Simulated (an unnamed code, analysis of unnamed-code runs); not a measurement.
# Charge state −1 of vanadium_Ca in CaC2 (C2/m), part 2 of 2

Aim: the structure, spin and electronic states of vanadium_Ca in CaC2 (C2/m) with charge −1. The model is a cell of 48 host atoms with 1 Ca taken out and 1 V put in.

unnamed code; plane-wave PAW DFT, PBEsol; relaxation and single points of a defect supercell at fixed charge in a uniform background.

So far: Starting point; Relaxing the atoms, PBEsol.

## 2. Relaxing the atoms, PBEsol (continued)

Level of this step: plane-wave PAW DFT, PBEsol; relaxation of all atoms of a defect supercell at fixed charge in a uniform background (unnamed code).

Relaxation path:

```
step  energy less that of the first step (eV)  largest force component (eV/Å)
   1                                   0.0000                          8.8059
   2                                  -4.4923                          1.3900
   3                                  -5.3653                          1.2274
   4                                  -5.7371                          0.9984
   5                                  -5.8435                          0.7379
   6                                  -5.8944                          0.5788
   7                                  -5.9654                          0.4456
   8                                  -5.9801                          0.2008
   9                                  -5.9869                          0.0730
  10                                  -5.9895                          0.0283
  11                                  -5.9901                          0.0125
  12                                  -5.9902                          0.0063
```

The atoms that moved most (Å, from the sites as typed, ahead of the random displacement, the mean shift of all atoms taken out):

```
atom      dx      dy      dz  length
 C23   0.088  -0.601   0.234   0.651
 C19   0.088   0.600   0.235   0.650
 C25   0.286  -0.120   0.311   0.439
 C29   0.285   0.120   0.310   0.438
 C44  -0.268  -0.029  -0.253   0.370
 C48  -0.268   0.029  -0.253   0.369
 Ca2  -0.171   0.000  -0.298   0.344
 C45   0.312   0.000   0.039   0.314
```

The largest force component ends at 0.0063 eV/Å, within the tolerance of 0.01 eV/Å. The energy fell by 5.99 eV, counted from the randomly displaced start.

Neighbours of V6 at the end:

```
atom  distance (Å)
 C45         1.996
 C19         2.025
 C23         2.025
 C44         2.471
 C48         2.471
 C38         2.686
 C34         2.687
 C22         2.936
 C27         2.987
```

## 3. Single point

This run also reports how far each state near the gap is spread, and the spin density at the nuclei.

Contents of qm1_M2.point/input.yaml:

```yaml
crystal:
  checkpoint: "../qm1_M2.relax_smeared.run"
  host: checkpoint
total_charge: -1
basis:
  ecutwfc: 280
  xc_grid: 2
hamiltonian:
  xc: pbesol
kpoints:
  mp_grid: { grid: [1, 1, 1] }
magnetization:
  spin_polarized: true
  initial_magnetization: 2
  spin_locking: { lock_magnetization: hard }
scf:
  occupations: { method: fermi_dirac, width: 0.01 }
  max_iter: 80
output:
  forces: true
  eigenvalues: true
  charged_corrections:
    epsilon: [[4.32, 0.0, -0.05], [0.0, 3.7, 0.0], [-0.05, 0.0, 4.23]]
    static_epsilon: [[8.89, 0.0, 0.78], [0.0, 9.15, 0.0], [0.78, 0.0, 9.66]]
    defect_position: [0.626691, 0.526335, 0.399644]
  eigenstates: { localisation: true }
  populations: true
  efg: {}
  band_densities: [{ bands: [v1, v1] }, { bands: [c1, c1] }]
  write_density: true
  write_potential: true
  volumetric_format: npy
  elf: true
checkpoint:
  read: "../qm1_M2.relax_smeared.run"
  write: "../qm1_M2.point.run"
  compress: false
  write_wavefunctions: false
  write_every: 100000
```

Command:

```sh
dft run input.yaml --threads 4 --pin off --max-ram 7536MiB --backend cpu --events-out ev --progress --plain --runs-dir out
```

Numbers of over 12 decimals in the logs are rounded to 6 here.

What it wrote:

```text
[...]
crystal.checkpoint: the structure is that of <dir>, a `relax` run, at its step 12: its result, under pbesol at a charge of -1 e; 48 atoms read, 1 with a starting moment; crystal.structure_sha256 for this input is
[...]
Crystal: 48 atoms, lattice volume = 751.014 Å³
Basis set: ecut = 280 eV, 8015 PW (Γ), exchange–correlation on 144×108×144 points (8 copies of the dense FFT grid, shifted against one another)
Bands: 195, of which v1, the nominal top of the filled ones, is band 146 counted from 1 (145 counted from 0)
Symmetry: 1 space group operations
[...]
k-points: 1
[...]
Stability of the state it starts from, as read at its close in the collinear treatment: not read negative (Ritz values of 1 − χ₀K, real part plus size of imaginary part, from 1.1 to 1.5, by its mixing steps under no symmetry); [...]
Starting moments: Σ|m| = 2 μB on 1 of 48 sites; this step starts from the density that it was given
[...]
SCF iter   1: F=—  HF=-37664.177996 eV  |F-HF|=—  |Δ(HF+E_count)|=         —  Δρ=1.45e-6 (↑1.45e-6 ↓1.24e-6)  dr2=9.11e-8  dr2_m=6.78e-10  M=2.000 μB ∫|m|=2.502 μB  β_m=0.30  ethr=9.88e-11  ⟨swp⟩=3.0  Hψ=953  notcnv=0
[...]
spin=Collinear: Resta preconditioning applied to the charge; magnetization (m = ρ↑ − ρ↓) channel mixes plain (no charge-response kernel on spin).
SCF iter   2: F=-37664.177996 eV  HF=-37664.177996 eV  |F-HF|=1.64e-8  |Δ(HF+E_count)|=   7.21e-9  Δρ=1.09e-6 (↑1.09e-6 ↓6.80e-7)  dr2=3.03e-8  dr2_m=7.69e-10  M=2.000 μB ∫|m|=2.502 μB  ethr=3.12e-11  ⟨swp⟩=7.0  Hψ=1670  notcnv=0
SCF 1 converged in 2 iterations: F = -37664.177996 eV  dr2 = 3.03e-8
[...]
SCF converged after 2 iterations
[...]
Magnetization: 2.0000 μB (147.0000 up, 145.0000 down)
Absolute magnetization: 2.5088 μB (∫|ρ↑−ρ↓|, with the PAW one-centre terms)
[...]
Per-site moments (μB) at R_I (Å): [(-0.000994267, 1.047391), (-0.000837908, 1.054626), (0.00717385, 1.057839), [... 45 left out ...]
Free energy (F): -37664.177996 eV
[...]
Internal energy: -37664.177996 eV  (E = F + TS)
E sigma→0 (E₀):  -37664.177996 eV
Fermi energy:    6.854967 (↑ 6.882817, ↓ 6.854967) eV
[...]
--- Forces (eV/Å), atoms counted from 1 ---
  atom   1  Ca     0.00084050     0.00013549     0.00122715
  atom   2  Ca     0.00176524     0.00017125    -0.00021471
  [... 3 atoms left out ...]
  atom   6  V      0.00626117     0.00058535     0.00168615
  [... 12 atoms left out ...]
  atom  19  C     -0.00086477    -0.00419384    -0.00170685
  [... 2 atoms left out ...]
  atom  22  C      0.00442495     0.00004406     0.00064364
  atom  23  C     -0.00064952     0.00435738    -0.00224193
  [... 3 atoms left out ...]
  atom  27  C     -0.00352845    -0.00004233    -0.00113772
  [... 6 atoms left out ...]
  atom  34  C     -0.00031765    -0.00146837     0.00298815
  [... 3 atoms left out ...]
  atom  38  C     -0.00093628     0.00116082     0.00268538
  [... 5 atoms left out ...]
  atom  44  C      0.00020264    -0.00115678    -0.00295714
  atom  45  C     -0.00208135     0.00003679     0.00233082
  [... 2 atoms left out ...]
  atom  48  C     -0.00070580     0.00084937    -0.00293433
  max |Σ_I F_I| component: 3.04e-5 eV/Å
--- PAW observables at the nuclei: V_zz in 10²¹ V/m², potentials from the cell's mean, atoms counted from 1 ---
  [... 10 lines on atoms farther from the defect left out ...]
  atom   6  V  V_zz =    +3.165906   η = 0.8023   by run symmetry: allowed
            electrostatic potential = -2685.757369 V   contact ρ = 65837.450815 e/Å³   contact ρ_s (e/Å³): all electrons -1.088777, valence +1.002154
  [... 24 lines on atoms farther from the defect left out ...]
  atom  19  C  V_zz =    -4.934606   η = 0.1333   by run symmetry: allowed
[...]
atom  22  C  V_zz =    -5.361080   η = 0.0849   by run symmetry: allowed
[...]
atom  23  C  V_zz =    -4.934637   η = 0.1333   by run symmetry: allowed
[...]
atom  27  C  V_zz =    -5.711770   η = 0.1539   by run symmetry: allowed
[...]
atom  34  C  V_zz =    -5.573813   η = 0.0289   by run symmetry: allowed
[...]
atom  38  C  V_zz =    -5.573021   η = 0.0286   by run symmetry: allowed
[...]
atom  44  C  V_zz =    -5.724047   η = 0.1200   by run symmetry: allowed
[...]
atom  45  C  V_zz =    -5.132813   η = 0.0457   by run symmetry: allowed
[...]
atom  48  C  V_zz =    -5.724590   η = 0.1198   by run symmetry: allowed
[...]
F Makov-Payne    = n/a  (the rows are of the electrons' constant alone; dft place-levels tells what screens the charge)
[...]
--- Band table (eV) ---
[...]
--- Löwdin populations: 48 sites ---
  site symbol       q [e]    m [muB]
     0     Ca      8.3728    -0.0002
     1     Ca      8.3592     0.0005
  [... 3 atoms left out ...]
     5      V     12.1807     1.6015
  [... 12 atoms left out ...]
    18      C      4.4633    -0.0578
  [... 2 atoms left out ...]
    21      C      4.7082     0.0090
    22      C      4.4634    -0.0578
  [... 3 atoms left out ...]
    26      C      4.6448    -0.0052
  [... 6 atoms left out ...]
    33      C      4.7179     0.0033
  [... 3 atoms left out ...]
    37      C      4.7181     0.0033
  [... 5 atoms left out ...]
    43      C      4.6649    -0.0027
    44      C      4.5070    -0.0498
  [... 2 atoms left out ...]
    47      C      4.6648    -0.0027
  spilling = 0.013725 (of n_electrons = 292.000000)
--- Band densities, each state counted as filled ---
  window                                       electrons  max residual (eV)  cut levels
  bands: [v1, v1]                    1.000000 + 1.000000             5.0e-5           0
  bands: [c1, c1]                    1.000000 + 1.000000             5.1e-5           0
```

The job ended after 5.4 s (4 threads of Intel Xeon 6975P-C (Granite Rapids), shared host; peak memory 0.95 GiB; 19 s of CPU time).

States next to the filling edge at the first k-point, on the run's own zero (eigenstates.tsv). The participation number counts the atoms that a state is spread over, of 48; bands count from 0.

```
spin  band  energy (eV)  occupation  participation  largest share on  share
down   139        4.326        1.00           28.0               C39   0.06
down   140        4.342        1.00           23.0               C39   0.08
down   141        4.382        1.00           12.8               C44   0.13
down   142        4.479        1.00           20.5               C44   0.09
down   143        4.521        1.00           11.4               C25   0.15
down   144        6.624        1.00           10.5                V6   0.26
down   145        7.087        0.00           10.6                V6   0.26
down   146        7.112        0.00           10.2                V6   0.24
down   147        7.505        0.00           24.2               C43   0.08
down   148        7.565        0.00           19.3               C42   0.10
down   149        7.867        0.00           31.3               C28   0.06
  up   141        4.351        1.00           13.4               C44   0.12
  up   142        4.465        1.00           20.7               C48   0.09
  up   143        4.483        1.00           12.5               C25   0.14
  up   144        6.198        1.00            4.3                V6   0.46
  up   145        6.249        1.00            3.2                V6   0.54
  up   146        6.274        1.00            3.9                V6   0.49
  up   147        7.491        0.00           23.5               C43   0.08
  up   148        7.562        0.00           19.3               C42   0.10
  up   149        7.716        0.00           22.8                V6   0.08
  up   150        7.798        0.00           35.9                V6   0.07
  up   151        7.824        0.00           28.7               C21   0.07
```

Under PBEsol at the zone centre alone, the highest filled state is spin down, spread over 10 of 48 atoms, and the lowest empty one, 0.46 eV above it, is spin down, spread over 11 of 48 atoms.

Valence electrons by atom (Löwdin), nearest atoms first, with the excess over far atoms of the same element, which can also hold differences between inequivalent host sites (the log counts sites from 0):

```
atom  distance from the centre (Å)  electrons  excess
  V6                          0.31     12.181       -
 C19                          1.99      4.463  -0.242
 C23                          2.00      4.463  -0.242
 C45                          2.30      4.507  -0.198
 C44                          2.45      4.665  -0.040
 C48                          2.45      4.665  -0.040
 C22                          2.63      4.708   0.003
 C27                          2.68      4.645  -0.060
```

The largest moments in the atoms' spheres: V6 1.09, C40 0.05, C25 0.03, C29 0.03, C19 -0.02, C23 -0.02 μB.

Contact couplings A = (2/3) μ0 ge μB gN μN ρs / (2S h), for each element's most abundant magnetic isotope:

```
atom  isotope  distance from the centre (Å)  contact spin density (e/Å³)  A (MHz)
  V6      51V                          0.31                        -1.09    -95.0
 C45      13C                          2.30                       -0.273    -22.8
 C19      13C                          1.99                       -0.251    -20.9
 C23      13C                          2.00                       -0.250    -20.9
 C34      13C                          2.81                       0.0363      3.0
 C38      13C                          2.80                       0.0363      3.0
 C21      13C                          4.83                       0.0281      2.3
 C35      13C                          5.08                       0.0215      1.8
Ca14     43Ca                          4.24                       0.0733     -1.6
Ca10     43Ca                          4.24                       0.0732     -1.6
```

Spin density in the ac plane at fractional y = 0.526, through the centre, with atoms of Ca and V and C within 0.45 Å of it.

Ten even steps from '0' (0.0 e/Å³) to '9' (1.3 e/Å³), each cell a mean:
```
0000000000000000000000000000000000
0000000000000000000000000000000000
0000000000000000000000000000000000
0000000000000000000000000000000000
0000000000000000000000000000000000
0000000000000000000000000000000000
0000000000000000000000000000000000
0000000000000000000000000000000000
0000000000000000000000000000000000
0000000000000000000000000000000000
0000000000000000000000000000000000
0000000000000000000000001100000000
0000000000000000000000133210000000
0000000000000000000001674100000000
0000000000000000000039941000000000
0000000000000000001477200000000000
0000000000000000012331000000000000
0000000000000000001110000000000000
0000000000000000000000000000000000
0000000000000000000000000000000000
0000000000000000000000000000000000
0000000000000000000000000000000000
0000000000000000000000000000000000
0000000000000000000000000000000000
```
Columns run along a (12.2 Å), rows up along c (12.2 Å). Atoms in or near the plane, at fractional coordinates: Ca at (0.11, 0.88), V at (0.64, 0.39), C at (0.02, 0.04), C at (0.53, 0.53), C at (0.28, 0.73), C at (0.77, 0.24), C at (0.22, 0.78), C at (0.72, 0.30).

Valence density in the ac plane at fractional y = 0.526, through the centre, with atoms of Ca and V and C within 0.45 Å of it. It is the smooth field of the valence electrons, not physical close to the nuclei.

Ten steps, logarithmic in the rise over the least value, from '0' (0 e/Å³) to '9' (13 e/Å³), each cell a mean:
```
4311466531001100000000011110012455
2125776411122111000000111000013443
1367764223333221000011110000112211
2566532345544321000111100000011000
3443124555554321001110000000000001
2211235566554311121100000000000001
0001344555543124431000000000000000
0012334455422466531011110000000000
0011223332125676311222210000110000
0001122211256653123443210001110000
0000110001455421345542100111100000
0000000012332113565421013321100000
0000000111100134554211467531111000
0000011110001234421136997422221110
0001111000001222111379985344332210
0011110000001110013799745555443210
0111000000000000125765455565543100
2110000000000001123323455665532112
2100000000000011111123455555322344
1001111000000111101123344443235664
1123221000000000000112233221367642
3444310000000000000011221113566411
5553200111000000000000000124542124
6532113331000000000000000122211245
```
Columns run along a (12.2 Å), rows up along c (12.2 Å). Atoms in or near the plane, at fractional coordinates: Ca at (0.11, 0.88), V at (0.64, 0.39), C at (0.02, 0.04), C at (0.53, 0.53), C at (0.28, 0.73), C at (0.77, 0.24), C at (0.22, 0.78), C at (0.72, 0.30).

ELF in the ac plane at fractional y = 0.526, through the centre, with atoms of Ca and V and C within 0.45 Å of it. It is the smooth field of the valence electrons, not physical close to the nuclei.

Ten even steps from '0' (0.02) to '9' (0.91), each cell a mean:
```
7631589840135531000000222100036776
5137999614787653210014664200257777
0389985279877766410157874101466653
3899734896788787300367641002344310
5774269836877994000133200000110001
2212797478359940111000000000000001
0027977873698325751001221000000000
0167778768962589840135542000111000
0356677898327998412577641001111100
0134568851279983147787620011111000
0012443101688512677786300111110000
0000100002431147767862002211111100
0000012210001477777620256412344310
1001466410015788764015787347765542
1015787410135776420267763687777664
0036763100134431002787548657878862
0013420000011100014663684378689720
1000000000000001112237845853797212
3000122100000111111378778448952477
1024554200011111112577887798337997
1467764100011111012456789952489962
6777751000000000001246786214898513
5577510010000000000124420026762157
5774114651000110000001000023202675
```
Columns run along a (12.2 Å), rows up along c (12.2 Å). Atoms in or near the plane, at fractional coordinates: Ca at (0.11, 0.88), V at (0.64, 0.39), C at (0.02, 0.04), C at (0.53, 0.53), C at (0.28, 0.73), C at (0.77, 0.24), C at (0.22, 0.78), C at (0.72, 0.30).

From the caveats of place-levels on the PBEsol run of this state at the zone centre alone, each cut to its opening words:

- charge −1 (2 μB): it parts from the run at its places by a charge that spreads by about 2.1 Å along one vector (1.2 Å or more is wide), by its potential at epsilon [[4.32, 0, [...]
- charge −1 (2 μB): its only k-point is the zone centre, where a defect's energies can be off by tenths of an eV or more
- charge −1 (2 μB): flagged: stability check not made

## 4. Results

| Property | Result |
| --- | --- |
| charge | −1 |
| total moment | 2.00 μB, locked in the input |
| energy gained in the first finished relaxation of this state as set up | 5.99 eV, from the randomly displaced start |
| largest displacement from the ideal sites | 0.65 Å |
| neighbours of V6 | C 2.00, C 2.02, C 2.02, C 2.47, C 2.47, C 2.69, C 2.69 Å |
| move of V6 off its site | 0.31 Å |
| highest filled state at the first k-point | spin down, spread over 10 of 48 atoms |
| lowest empty state at the first k-point | 0.46 eV above it, spin down, spread over 11 of 48 atoms |
| largest contact hyperfine coupling | -95 MHz (51V, V6) |

In words: At charge −1 the cell relaxes by 5.99 eV from its start (a figure that depends in part on that start) in its first finished relaxation; after the last one (PBEsol) atoms stand up to 0.65 Å from the ideal sites; at the first k-point the highest filled state is spread over 10 of 48 atoms and the lowest empty one lies 0.46 eV above it. place-levels (PBEsol) holds charge −1 at 2 μB (lowest) and 0 μB (0.42 eV over the lowest). The energy fell by 5.990 eV from the randomly displaced start; against the sites as typed, C23 ends farthest off, by 0.65 Å, once the mean shift is taken out. Against a neutral run at the same places, place-levels reads the difference in charge as wide (2.07 Å where it is widest against the cell, wide from 1.15 Å); the carrier so read can be that of either run. Limits: sampling at the zone centre alone can move energies of charged and open-shell states by tenths of an eV or more in cells of this size; the images are only 7.6 Å apart; PBEsol makes the gap too small and tends to spread out bound carriers.

[Logs are printed without paths, hosts, clocks, repeated set-up lines and the standing remarks that a program may print on its own settings, such as how far it seeks lower states.]

[Hosts, paths, dates, database ids (printed as entryN), source tags and the programs' standing remarks are cut or masked in the printed files.]

[A defect's name tells the site on which it was built; relaxed atoms can leave that site.]

[For some hosts the program warned that the k-mesh of the response run may be too coarse for force constants and the static dielectric constant; such warnings are not shown here.]
